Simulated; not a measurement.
# The (100) face of CsCl-type MgRh (slab Mg4Rh5): surface electronic structure, part 3 of 3

Aim: the bands that angle-resolved photoemission would see on the (100) face of CsCl-type MgRh (slab Mg4Rh5), and the vacuum level.

DFT, PBEsol, plane-wave PAW, default files, scalar-relativistic.

So far, work function, upper face (eV): step 2 (relaxation) 4.54; step 3 (bands by layer) 4.55; step 4 (a slab without images along the normal) 4.55.

### 5. Other settings: scf.occupations.width = 0.15

This step: DFT, PBEsol, plane-wave PAW, default files, scalar-relativistic; changed: scf.occupations.width = 0.15.

Some settings are changed to see whether the read-outs move.

Contents of input.yaml:

```yaml
crystal:
  lattice:
    - [3.0992, 0.0, 0.0]
    - [0.0, 3.0992, 0.0]
    - [0.0, 0.0, 26.3968]
  atoms:
    - { symbol: Rh, position: [0.5, 0.5, 0.7269976186] }
    - { symbol: Mg, position: [1.0, 1.0, 0.6738499697] }
    - { symbol: Rh, position: [0.5, 0.5, 0.6166965879] }
    - { symbol: Mg, position: [1.0, 1.0, 0.558704085] }
    - { symbol: Rh, position: [0.5, 0.5, 0.5] }
    - { symbol: Mg, position: [1.0, 1.0, 0.441295915] }
    - { symbol: Rh, position: [0.5, 0.5, 0.3833034121] }
    - { symbol: Mg, position: [1.0, 1.0, 0.3261500303] }
    - { symbol: Rh, position: [0.5, 0.5, 0.2730023814] }
kpoints:
  mp_grid: { grid: [12, 12, 1] }
scf:
  occupations: { method: fermi_dirac, width: 0.15 }
  n_extra_bands: 9
hamiltonian:
  xc: pbesol
  pseudopotentials: { kind: paw }
output:
  forces: true
  write_potential: true
  volumetric_format: []
  dos:
    projected: true
    de: 0.05
    e_range: [-30, 12]
    method: { smearing: { sigma: 0.15, scheme: gaussian } }
```

Command:

```sh
dft run input.yaml --threads 4 --pin off --max-ram 14336MiB --backend cpu --events-out ev --progress --plain --runs-dir out
```

Numbers of over 12 decimals in the logs are rounded to 6 here.

The program printed:

```text
[...]
Crystal: 9 atoms, lattice volume = 253.542 Å³
Basis set: ecut = 420 eV, 4977 PW (Γ), exchange–correlation on 48×48×360 points (8 copies of the dense FFT grid, shifted against one another)
Bands: 72, of which v1, the nominal top of the filled ones, is band 63 counted from 1 (62 counted from 0)
Symmetry: 16 space group operations
[...]
k-points: 28 of 144
[...]
SCF iter   1: F=—  HF=-39341.663456 eV  |F-HF|=—  |Δ(HF+E_count)|=         —  Δρ=8.23e-3  dr2=2.30e-1  ethr=1.77e-3  ⟨swp⟩=7.9  Hψ=7847  notcnv=0
[...]
SCF iter   8: F=-39341.630683 eV  HF=-39341.630683 eV  |F-HF|=1.41e-7  |Δ(HF+E_count)|=   3.04e-7  Δρ=3.89e-6  dr2=4.27e-8  ethr=8.00e-11  ⟨swp⟩=14.2  Hψ=16495  notcnv=0
SCF 1 converged in 8 iterations: F = -39341.630683 eV  dr2 = 4.27e-8
[...]
SCF converged after 8 iterations
Free energy (F): -39341.630683 eV
[...]
Internal energy: -39340.986835 eV  (E = F + TS)
E sigma→0 (E₀):  -39341.308759 eV
Entropy (-TS):   -0.643848 eV (-71.539 meV/atom)
Fermi energy:    5.534437 eV
[...]
--- Forces (eV/Å), atoms counted from 1 ---
  atom   1  Rh     0.00000000     0.00000000    -0.01339416
  atom   2  Mg     0.00000000     0.00000000     0.00863651
  atom   3  Rh     0.00000000     0.00000000     0.03057576
  atom   4  Mg     0.00000000     0.00000000    -0.14638551
  atom   5  Rh     0.00000000     0.00000000     0.00000000
  atom   6  Mg     0.00000000     0.00000000     0.14638551
  atom   7  Rh     0.00000000     0.00000000    -0.03057576
  atom   8  Mg     0.00000000     0.00000000    -0.00863651
  atom   9  Rh     0.00000000     0.00000000     0.01339416
  max |Σ_I F_I| component: 1.10e-27 eV/Å
--- Band table (eV; the first three rows and the last of 28) ---
  k-point 0: bands = [... 59 lower, 5.2692, 5.3484, 5.3598, 5.3598, 5.5785, 5.5788, 5.8884, 5.9282, ... 5 higher]
  k-point 1: bands = [... 59 lower, 5.2560, 5.2679, 5.2787, 5.3677, 5.5088, 5.5090, 6.0259, 6.1002, ... 5 higher]
  k-point 2: bands = [... 59 lower, 5.0356, 5.0592, 5.2895, 5.3202, 5.3363, 5.3948, 6.2824, 6.4787, ... 5 higher]
  k-point 27: bands = [... 59 lower, 6.3342, 6.3342, 6.6944, 6.6944, 7.6784, 7.6784, 8.8511, 8.8511, ... 5 higher]
```

Elapsed: 9.3 s, on 4 threads of Arm Neoverse V1, shared host; peak memory 0.9 GiB.

This step gave:

```yaml
free_energy: -39341.6307 eV
energy_at_zero_smearing: -39341.3088 eV
smearing_term_ts: 0.6438 eV
fermi_energy: 5.534 eV
dos_at_the_fermi_level: 7.088 states/eV/cell
work_function_upper_face: 4.503 eV
work_function_lower_face: 4.503 eV
```

The DOS has structure finer than the step of the table below, so its rows give means over 0.5 eV, whole bins alone (the curve runs from -8.78 to 3.62 eV). Peaks (eV: height): total -3.77: 7.98, -2.58: 18.4, -1.07: 21.2; Rh 4d -3.67: 4.83, -2.58: 15.9, -1.07: 19.9; Rh 5s -4.08: 1.26, -2.58: 1.46, 1.82: 1.24, 2.92: 0.828; Mg 3s -5.88: 0.518, -3.77: 2.04, -2.77: 0.693, 0.42: 0.534; Rh 5p* -2.58: 0.322, 1.43: 0.469, 2.02: 0.855, 3.23: 0.853.

* holds the states left over by the projection beside any projected weight of its own, shared among the starred shells. Table of DOS by E, zero at the Fermi level; means over each step; values in states/eV/cell:

```tsv
E (eV)	total	Rh 4d	Rh 5s	Mg 3s	Rh 5p*	Mg 3p*
-7.5	2.2e-4	0	1.1e-4	1.0e-4	0	0
-7.0	0.142	2.3e-4	0.0746	0.0662	5.1e-4	1.1e-4
-6.5	0.518	0.00352	0.270	0.240	0.00340	5.9e-4
-6.0	0.802	0.0158	0.412	0.365	0.00782	0.00129
-5.5	0.995	0.0459	0.496	0.439	0.0121	0.00217
-5.0	1.41	0.125	0.672	0.591	0.0190	0.00397
-4.5	1.89	0.343	0.818	0.699	0.0264	0.00734
-4.0	4.84	2.25	1.16	1.37	0.0529	0.0214
-3.5	5.86	3.88	0.678	1.20	0.0646	0.0382
-3.0	7.64	6.17	0.786	0.492	0.115	0.0828
-2.5	16.8	14.6	1.18	0.453	0.296	0.223
-2.0	10.2	9.40	0.385	0.102	0.205	0.158
-1.5	14.2	13.3	0.372	0.149	0.238	0.184
-1.0	19.4	18.2	0.622	0.263	0.183	0.138
-0.5	16.8	15.4	0.568	0.467	0.235	0.179
0.0	8.13	6.88	0.456	0.430	0.209	0.160
0.5	3.74	2.45	0.575	0.429	0.163	0.125
1.0	2.82	1.02	0.896	0.378	0.291	0.229
1.5	3.22	1.15	1.10	0.258	0.400	0.318
2.0	3.67	1.00	1.09	0.356	0.683	0.544
2.5	2.66	0.610	0.711	0.344	0.554	0.442
3.0	2.93	0.465	0.651	0.388	0.791	0.632
```

Maxima picked by a test of local sharpness, so broad peaks and shoulders can be missing; peaks within 0.45 eV of a curve's cut are left out. Valence peaks, by row:

```tsv
photon energy (eV)	binding energy (eV)	height (% of the maximum within 13 eV)	main shell	its share (%)
21.2	2.4	67.65	Rh 4d	99.42
21.2	0.95	100	Rh 4d	99.71
100	3.7	20	Rh 4d	52.8
100	2.35	66.78	Rh 4d	89.57
100	0.55	100	Rh 4d	95.14
1487	3.6	21.49	Rh 4d	90.7
1487	2.45	72.3	Rh 4d	97.6
1487	1	100	Rh 4d	98.94
5415	3.65	29.45	Rh 4d	66.73
5415	2.5	78.61	Rh 4d	87.49
5415	1	100	Rh 4d	94.28
8048	3.7	36.7	Rh 4d	49.9
8048	2.5	83.8	Rh 4d	78.1
8048	1	100	Rh 4d	89.34
```

Spectra as before, but with a recipe of its own (widths, and in some runs the light), which changes peak heights and what is resolved: Gaussian 0.35 eV, Lorentzian 0.05 eV plus 0.05 times the binding energy, linear light, analyser at 10°, emission 75° from the normal, Fermi edge at 300 K; some photon energies differ too.

The two runs compared:

```tsv
quantity	this run	base run	difference
work function, upper face (eV)	4.5035	4.5492	-0.0457
work function, lower face (eV)	4.5035	4.5492	-0.0457
DOS at the Fermi level (states/eV/cell)	7.0878	10.072	-2.98
```

One result that differs is the work function, upper face, 4.50 eV against 4.55 eV.

The work function move by 0.05 eV at most against the base run, so this change doesn't matter for them.

### 6. Outcome

- work function: 4.55 eV
- states held at the top: -0.04 eV at X (38 % on each face); 0.14 eV at Γ (49 % on each face); 0.14 eV at Γ (49 % on each face); -0.17 eV at Γ (39 % on each face)
- Rh 4d centre of the filled part above −10 eV, from the plotted curve, layer 1: -1.28 eV
- Rh 4d centre of the filled part above −10 eV, from the plotted curve, layer 3: -1.80 eV
- Rh 4d centre of the filled part above −10 eV, from the plotted curve, middle: -1.69 eV

What this shows: The Fermi level of the (100) face of CsCl-type MgRh (slab Mg4Rh5) lies 4.55 eV below the vacuum. 15 levels of weight over 0.3 between −3.0 and 2.0 eV at the labelled points keep to the outer layers (over 36 % in the top region, under 6 % in the middle), as surface states do; of these the nearest to the zero is at -0.04 eV (X). In the main run, from 1486.7 eV towards hard X-rays the Rh 5s share grows by 10 points, as its cross section falls more slowly with photon energy than those of the shells it gains on. With Coulomb interaction cut along the normal, the work function stays within 0.02 eV. Small or evenly spaced maxima in the DOS and spectra can be ripples of the k-mesh or the slab's few quantum-well levels. The slab's own atoms span 12.0 Å, so bulk bands appear as a few quantum-well levels, and states of the two faces can mix.

[Logs are printed without paths, hosts, clocks, repeated set-up lines and the standing remarks that a program may print on its own settings, such as how far it seeks lower states.]

[Hosts, paths, dates, database ids (printed as entryN), source tags and the programs' standing remarks are cut or masked in the printed files.]

[Maps of the electrostatic potential energy from the program leave out the sawtooth potential of an applied field or a dipole correction, so their vacuum need not be flat; work functions include it.]
